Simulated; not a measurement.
# Se_C (0) in a 108-atom cell of SiC (P6_3mc), part 2 of 2

Aim: the structure, spin and electronic states of Se_C in SiC (P6_3mc) with charge 0. The model is a cell of 108 host atoms with 1 C taken out and 1 Se put in.

Plane-wave PAW DFT, r2SCAN; relaxation and single points of a defect supercell.

So far: The starting structure; Relaxing the atoms, r2SCAN.

**3. Single point on the relaxed structure**

Level of this step: plane-wave PAW DFT, r2SCAN; single point of a neutral defect supercell on the structure relaxed with r2SCAN; PAW set soft_1.

Defect states can disperse in a cell of this size, so the energy is taken again at a 2×2×2 shifted mesh, on the relaxed structure. This run also reports how far each state near the gap is spread.

The sampling is now a 2×2×2 shifted mesh.

Input file q0.point/input.yaml:

```yaml
crystal:
  checkpoint: "../q0.relax.run"
  host: checkpoint
basis:
  ecutwfc: 500
  xc_grid: 2
hamiltonian:
  xc: r2scan
  pseudopotentials: { kind: paw, paw: { folder: soft_1 } }
kpoints:
  mp_grid: { grid: [2, 2, 2], shift: [0.5, 0.5, 0.5] }
scf:
  occupations: { method: fermi_dirac, width: 0.01 }
  max_iter: 100
output:
  forces: true
  eigenvalues: true
  charged_corrections:
    epsilon: [7.09, 7.09, 7.35]
    static_epsilon: [10.43, 10.43, 10.95]
    defect_position: [0.555556, 0.444444, 0.541528]
  eigenstates: { localisation: true }
  populations: true
  band_densities: [{ bands: [v1, v1] }, { bands: [c1, c1] }]
  write_density: true
  write_potential: true
  volumetric_format: npy
checkpoint:
  read: "../q0.relax.run"
  write: "../q0.point.run"
  compress: false
  write_wavefunctions: false
  write_every: 100000
```

Launch:

```
> dft run input.yaml --threads 4 --pin off --max-ram 15073MiB --backend cpu --events-out ev --progress --plain --runs-dir out
```

Numbers of over 12 decimals in the logs are rounded to 6 here.

The program printed:

```text
[...]
crystal.checkpoint: the structure is that of <dir>, a `relax` run, at its step 8: its result, under r2scan at a charge of 0 e; 108 atoms read, 0 with a starting moment; crystal.structure_sha256 for this input is
[...]
Crystal: 108 atoms, lattice volume = 1116.095 Å³
Basis set: ecut = 500 eV, 28399 PW (Γ), exchange–correlation on 144×144×240 points (8 copies of the dense FFT grid, shifted against one another)
Bands: 330, of which v1, the nominal top of the filled ones, is band 222 counted from 1 (221 counted from 0)
Symmetry: 1 space group operations
[...]
k-points: 4 of 8 (time reversal used)
[...]
SCF iter   7: F=-53352.815382 eV  HF=-53352.815382 eV  |F-HF|=6.35e-9  |Δ(HF+E_count)|=   9.11e-8  Δρ=1.84e-6  dr2=4.12e-8  dr2_τ=2.25e-9  ethr=2.25e-11  ⟨swp⟩=13.5  Hψ=10657  notcnv=0
SCF 1 converged in 7 iterations: F = -53352.815382 eV  dr2 = 4.12e-8
[...]
SCF converged after 7 iterations
Free energy (F): -53352.815382 eV
[...]
Internal energy: -53352.815382 eV  (E = F + TS)
E sigma→0 (E₀):  -53352.815382 eV
Entropy (-TS):   -0.000000 eV (-0.000 meV/atom)
Fermi energy:    12.066166 eV
[...]
--- Forces (eV/Å), atoms counted from 1 ---
  atom   1  Si    -0.04633102     0.02595120    -0.00983799
  atom   2  Si     0.00599832    -0.00773985     0.08534798
  [... 8 atoms left out ...]
  atom  11  C     -0.13326029     0.16028172    -0.18584562
  [... 11 atoms left out ...]
  atom  23  C     -0.07551427     0.08808555    -0.09471055
  [... 23 atoms left out ...]
  atom  47  C      0.01987442     0.04871172     0.03038150
  [... 3 atoms left out ...]
  atom  51  Si    -0.08414684     0.06358874    -0.08099629
  [... 1 atom left out ...]
  atom  53  Si     0.21149915    -0.07507430     0.18844113
  [... 5 atoms left out ...]
  atom  59  Se     0.02939234    -0.02152709     0.03646410
  [... 11 atoms left out ...]
  atom  71  C     -0.11737586     0.02638161    -0.08491380
  [... 17 atoms left out ...]
  atom  89  Si     0.10289292    -0.05667560    -0.03466048
  [... 5 atoms left out ...]
  atom  95  C     -0.01205539     0.01165709     0.03668364
  [... 5 atoms left out ...]
  atom 101  Si     0.15677380    -0.13530848     0.19509139
  [... 7 atoms left out ...]
  max |Σ_I F_I| component: 3.53e-2 eV/Å
--- Band table (eV) ---
[...]
[... further k-points left out ...]
--- Löwdin populations: 108 sites ---
  site symbol       q [e]
     0     Si      2.9354
     1     Si      2.9332
  [... 8 atoms left out ...]
    10      C      4.9760
  [... 11 atoms left out ...]
    22      C      4.9811
  [... 23 atoms left out ...]
    46      C      4.9824
  [... 3 atoms left out ...]
    50     Si      3.0973
  [... 1 atom left out ...]
    52     Si      3.0714
  [... 5 atoms left out ...]
    58     Se     15.9199
  [... 11 atoms left out ...]
    70      C      4.9810
  [... 17 atoms left out ...]
    88     Si      3.0553
  [... 5 atoms left out ...]
    94      C      4.9825
  [... 5 atoms left out ...]
   100     Si      3.0715
  [... 7 atoms left out ...]
  spilling = 0.010527 (of n_electrons = 444.000000)
--- Band densities, each state counted as filled ---
  window                                       electrons  max residual (eV)  cut levels
  bands: [v1, v1]                               2.000000             3.2e-9           0
  bands: [c1, c1]                               2.000000             2.6e-4           0
```

It took 4.1 min on 4 threads of Intel Xeon Platinum 8259CL at 2.50GHz (Skylake/Cascade Lake), shared host; peak memory 8.2 GiB.

Under r2SCAN at a 2×2×2 shifted mesh the largest force component on this structure is 0.29 eV/Å, so it isn't at rest in these settings.

States next to the filling edge at the first k-point, on the run's own zero (eigenstates.tsv). The participation number counts the atoms that a state is spread over, of 108; bands count from 0.

```
spin  band  energy (eV)  occupation  participation  largest share on  share
both   216        8.923        2.00           70.3               C20   0.03
both   217        9.057        2.00           73.5              C105   0.03
both   218        9.084        2.00           72.0               C31   0.03
both   219        9.176        2.00           70.6               C43   0.03
both   220        9.300        2.00           78.5               C67   0.02
both   221       11.920        2.00           48.7              Si51   0.08
both   222       12.395        0.00           94.3              Si52   0.02
both   223       12.546        0.00           69.5              Si64   0.03
both   224       12.714        0.00           93.9              Si89   0.02
both   225       12.865        0.00           90.7             Si101   0.03
both   226       13.188        0.00           35.4              Si51   0.11
```

Under r2SCAN at the first k-point of a 2×2×2 shifted mesh, the highest filled state is spread over 49 of 108 atoms, and the lowest empty one, 0.47 eV above it, is spread over 94 of 108 atoms.

Valence electrons by atom (Löwdin), nearest atoms first, with the excess over far atoms of the same element, which can also hold differences between inequivalent host sites (the log counts sites from 0):

```
 atom  distance from the centre (Å)  electrons  excess
 Se59                          0.06     15.920       -
 Si89                          2.19      3.055   0.114
 Si53                          2.26      3.071   0.130
Si101                          2.27      3.072   0.130
 Si51                          2.36      3.097   0.156
  C47                          3.10      4.982   0.002
  C95                          3.10      4.982   0.002
  C23                          3.11      4.981   0.000
```

Smooth density of the highest filled band in the ac plane at fractional y = 0.444, through the centre, with atoms of Si and C and Se within 0.45 Å of it.

Values in units of 1e-2 Å⁻³, 13 rows by 16 columns, each cell a mean:
```
0.0 0.0 0.0 0.0 0.0 0.0 0.1 0.1 0.1 0.1 0.1 0.1 0.0 0.0 0.0 0.0
0.0 0.0 0.0 0.0 0.0 0.2 0.2 0.1 0.2 0.2 0.1 0.2 0.2 0.1 0.0 0.0
0.1 0.1 0.3 0.3 0.3 0.2 0.2 1.7 4.3 4.6 2.1 0.3 0.2 0.3 0.3 0.3
0.2 0.1 0.3 0.4 0.3 0.3 0.2 0.9 3.5 4.1 1.4 0.2 0.2 0.3 0.5 0.4
0.2 0.2 0.1 0.1 0.1 0.2 0.3 0.4 0.5 0.5 0.6 0.3 0.2 0.1 0.1 0.1
0.1 0.1 0.5 0.5 0.3 0.2 0.0 0.5 0.5 0.3 0.3 0.1 0.2 0.2 0.4 0.5
0.1 0.2 0.4 0.5 0.3 0.4 0.4 0.3 0.4 0.3 0.1 0.3 0.4 0.3 0.4 0.3
0.1 0.1 0.0 0.0 0.0 0.1 0.2 0.1 0.1 0.1 0.1 0.1 0.1 0.0 0.0 0.0
0.1 0.1 0.1 0.1 0.0 0.0 0.1 0.4 0.2 0.2 0.2 0.1 0.0 0.0 0.0 0.2
0.0 0.0 0.0 0.1 0.1 0.0 0.0 0.1 0.4 0.5 0.1 0.0 0.0 0.1 0.1 0.1
0.0 0.0 0.0 0.1 0.0 0.0 0.0 0.0 0.2 0.2 0.1 0.0 0.0 0.0 0.1 0.1
0.0 0.0 0.0 0.0 0.0 0.0 0.0 0.0 0.0 0.1 0.1 0.1 0.0 0.0 0.0 0.0
0.0 0.0 0.0 0.0 0.0 0.0 0.0 0.0 0.0 0.0 0.0 0.0 0.0 0.0 0.0 0.0
```
Columns run along a (9.2 Å), rows up along c (15.1 Å). Atoms in or near the plane, at fractional coordinates: Si at (0.22, 0.33), Si at (0.22, 0.67), C at (0.22, 0.21), C at (0.22, 0.54), Si at (0.55, 0.33), Si at (0.56, 0.70), C at (0.56, 0.21), Se at (0.55, 0.54), Si at (0.89, 0.33), Si at (0.89, 0.67), C at (0.89, 0.21), C at (0.89, 0.54).

Smooth density of the lowest empty band in the ac plane at fractional y = 0.444, through the centre, with atoms of Si and C and Se within 0.45 Å of it.

Values in units of 1e-3 Å⁻³, 13 rows by 16 columns, each cell a mean:
```
1.3 1.2 3.2 4.0 4.1 2.7 0.8 1.6 2.0 2.0 1.5 0.8 2.7 4.4 4.4 3.5
0.4 0.6 0.5 0.5 0.4 0.3 0.4 0.4 0.3 0.3 0.3 0.5 0.7 0.6 0.5 0.3
0.5 0.7 1.5 2.0 1.8 1.0 0.6 0.8 1.1 1.2 0.8 0.6 1.4 1.9 1.8 1.2
0.5 0.3 0.8 2.2 1.9 0.7 0.3 0.4 0.8 1.1 0.7 0.3 0.3 1.1 1.9 1.0
1.4 1.0 0.9 0.7 1.5 1.8 1.4 1.3 1.0 0.6 0.3 0.2 0.3 0.4 0.7 1.7
0.5 0.3 1.0 1.7 1.2 0.5 0.8 1.5 1.0 1.0 1.2 0.2 0.4 1.5 1.2 0.6
1.1 1.1 0.8 2.2 1.9 0.6 0.2 0.3 0.5 0.7 1.0 1.4 1.3 1.3 1.6 0.9
0.9 1.3 2.5 3.7 3.1 1.5 0.3 1.2 2.7 2.6 1.5 1.4 2.1 3.3 3.4 1.7
1.3 2.5 3.6 2.1 1.6 1.1 1.3 3.1 2.8 1.9 2.4 2.2 2.6 2.7 1.8 1.3
1.9 3.0 3.1 2.7 2.7 1.5 1.7 2.3 2.1 1.3 2.8 3.5 3.2 2.8 2.3 1.5
4.0 2.8 1.4 4.5 6.9 4.0 4.4 2.9 3.0 5.7 4.6 2.8 1.3 3.8 5.3 4.2
4.9 4.0 0.9 0.3 1.6 4.5 6.0 2.7 0.4 1.0 2.4 2.9 1.6 0.3 0.5 2.4
1.3 1.5 2.3 2.8 3.2 2.3 1.0 2.0 1.9 1.8 1.8 1.0 1.8 2.9 3.0 2.6
```
Columns run along a (9.2 Å), rows up along c (15.1 Å). Atoms in or near the plane, at fractional coordinates: Si at (0.22, 0.33), Si at (0.22, 0.67), C at (0.22, 0.21), C at (0.22, 0.54), Si at (0.55, 0.33), Si at (0.56, 0.70), C at (0.56, 0.21), Se at (0.55, 0.54), Si at (0.89, 0.33), Si at (0.89, 0.67), C at (0.89, 0.21), C at (0.89, 0.54).

Valence density in the ac plane at fractional y = 0.444, through the centre, with atoms of Si and C and Se within 0.45 Å of it. It is the smooth field of the valence electrons, not physical close to the nuclei.

Values in e/Å³, 13 rows by 16 columns, each cell a mean:
```
 0  0  0  0  0  0  0  0  0  0  0  0  0  0  0  0
 1  1  0  0  0  0  1  0  0  0  0  1  0  0  0  0
 0  0  0  0  0  0  0  0  0  0  0  0  0  0  0  0
 0  0  0  0  0  0  0  0  0  0  0  0  0  0  0  0
 0  0  0  0  0  0  0  0  0  0  0  0  0  0  0  0
 0  0  1  1  1  0  0  1 11 12  1  0  0  1  1  1
 0  0  1  1  1  0  0  1  3  3  1  0  0  1  1  1
 0  0  0  0  0  0  0  0  0  0  0  0  0  0  0  0
 0  0  0  0  0  0  0  0  0  0  0  0  0  0  0  0
 0  0  0  1  1  0  0  0  1  1  0  0  0  1  1  1
 0  0  1  1  1  0  0  1  1  1  1  0  0  1  1  1
 0  0  0  0  0  0  0  0  0  0  0  0  0  0  0  0
 1  1  0  0  0  0  1  0  0  0  0  1  1  0  0  0
```
Columns run along a (9.2 Å), rows up along c (15.1 Å). Atoms in or near the plane, at fractional coordinates: Si at (0.22, 0.33), Si at (0.22, 0.67), C at (0.22, 0.21), C at (0.22, 0.54), Si at (0.55, 0.33), Si at (0.56, 0.70), C at (0.56, 0.21), Se at (0.55, 0.54), Si at (0.89, 0.33), Si at (0.89, 0.67), C at (0.89, 0.21), C at (0.89, 0.54).

From the caveats of place-levels on the r2SCAN run of this state at a 2×2×2 shifted mesh, each cut to its opening words:

- charge 0: its alignment with the host at atomic sites is doubtful: the mean over the far sites moves by -0.0511 eV from their farther parts to their nearer, more than [...]
- charge 0: its sublattices stand up to 0.0346 Å off the host's, which by the two runs' forces adds about +0.03 eV to its energy against the host's, and moves the band [...]

**4. What came out**

```yaml
charge: 0
total_moment: none, the run has no spin polarisation
energy_gained_in_the_first_finished_relaxation_of_this_state_as_set_up: 11.54 eV, from the randomly displaced start
largest_displacement_from_the_ideal_sites: 0.47 Å
neighbours_of_se59: Si 2.24, Si 2.27, Si 2.27, Si 2.31, C 3.08, C 3.08, C 3.08, C 3.12, C 3.12, C 3.12, C 3.12, C 3.13, C 3.13 Å
move_of_se59_off_its_site: 0.06 Å
highest_filled_state_at_the_first_k_point: spread over 49 of 108 atoms
lowest_empty_state_at_the_first_k_point: 0.47 eV above it, spread over 94 of 108 atoms
```

In words: At charge 0 the cell relaxes by 11.54 eV from its start (a figure that depends in part on that start) in its first finished relaxation; after the last one (r2SCAN) atoms stand up to 0.47 Å from the ideal sites; at the first k-point the highest filled state is spread over 49 of 108 atoms and the lowest empty one lies 0.47 eV above it. place-levels (r2SCAN) holds charge 0 at 0 μB (lowest) and 2 μB (0.30 eV over the lowest), and puts (+1/0) at 2.22 eV and (0/−1) at 2.40 eV (with band filling) above the valence top, with a gap of 2.37 eV. The energy fell by 11.537 eV from the randomly displaced start; against the sites as typed, Si51 ends farthest off, by 0.47 Å, once the mean shift is taken out. What this leaves open: r2SCAN makes the gap too small and tends to spread out bound carriers; force components of up to 0.29 eV/Å remain in a run at the final settings.

[Logs are printed without paths, hosts, clocks, repeated set-up lines and the standing remarks that a program may print on its own settings, such as how far it seeks lower states.]

[Hosts, paths, dates, database ids (printed as entryN), source tags and the programs' standing remarks are cut or masked in the printed files.]

[A defect's name tells the site on which it was built; relaxed atoms can leave that site.]

[For some hosts the program warned that the k-mesh of the response run may be too coarse for force constants and the static dielectric constant; such warnings are not shown here.]
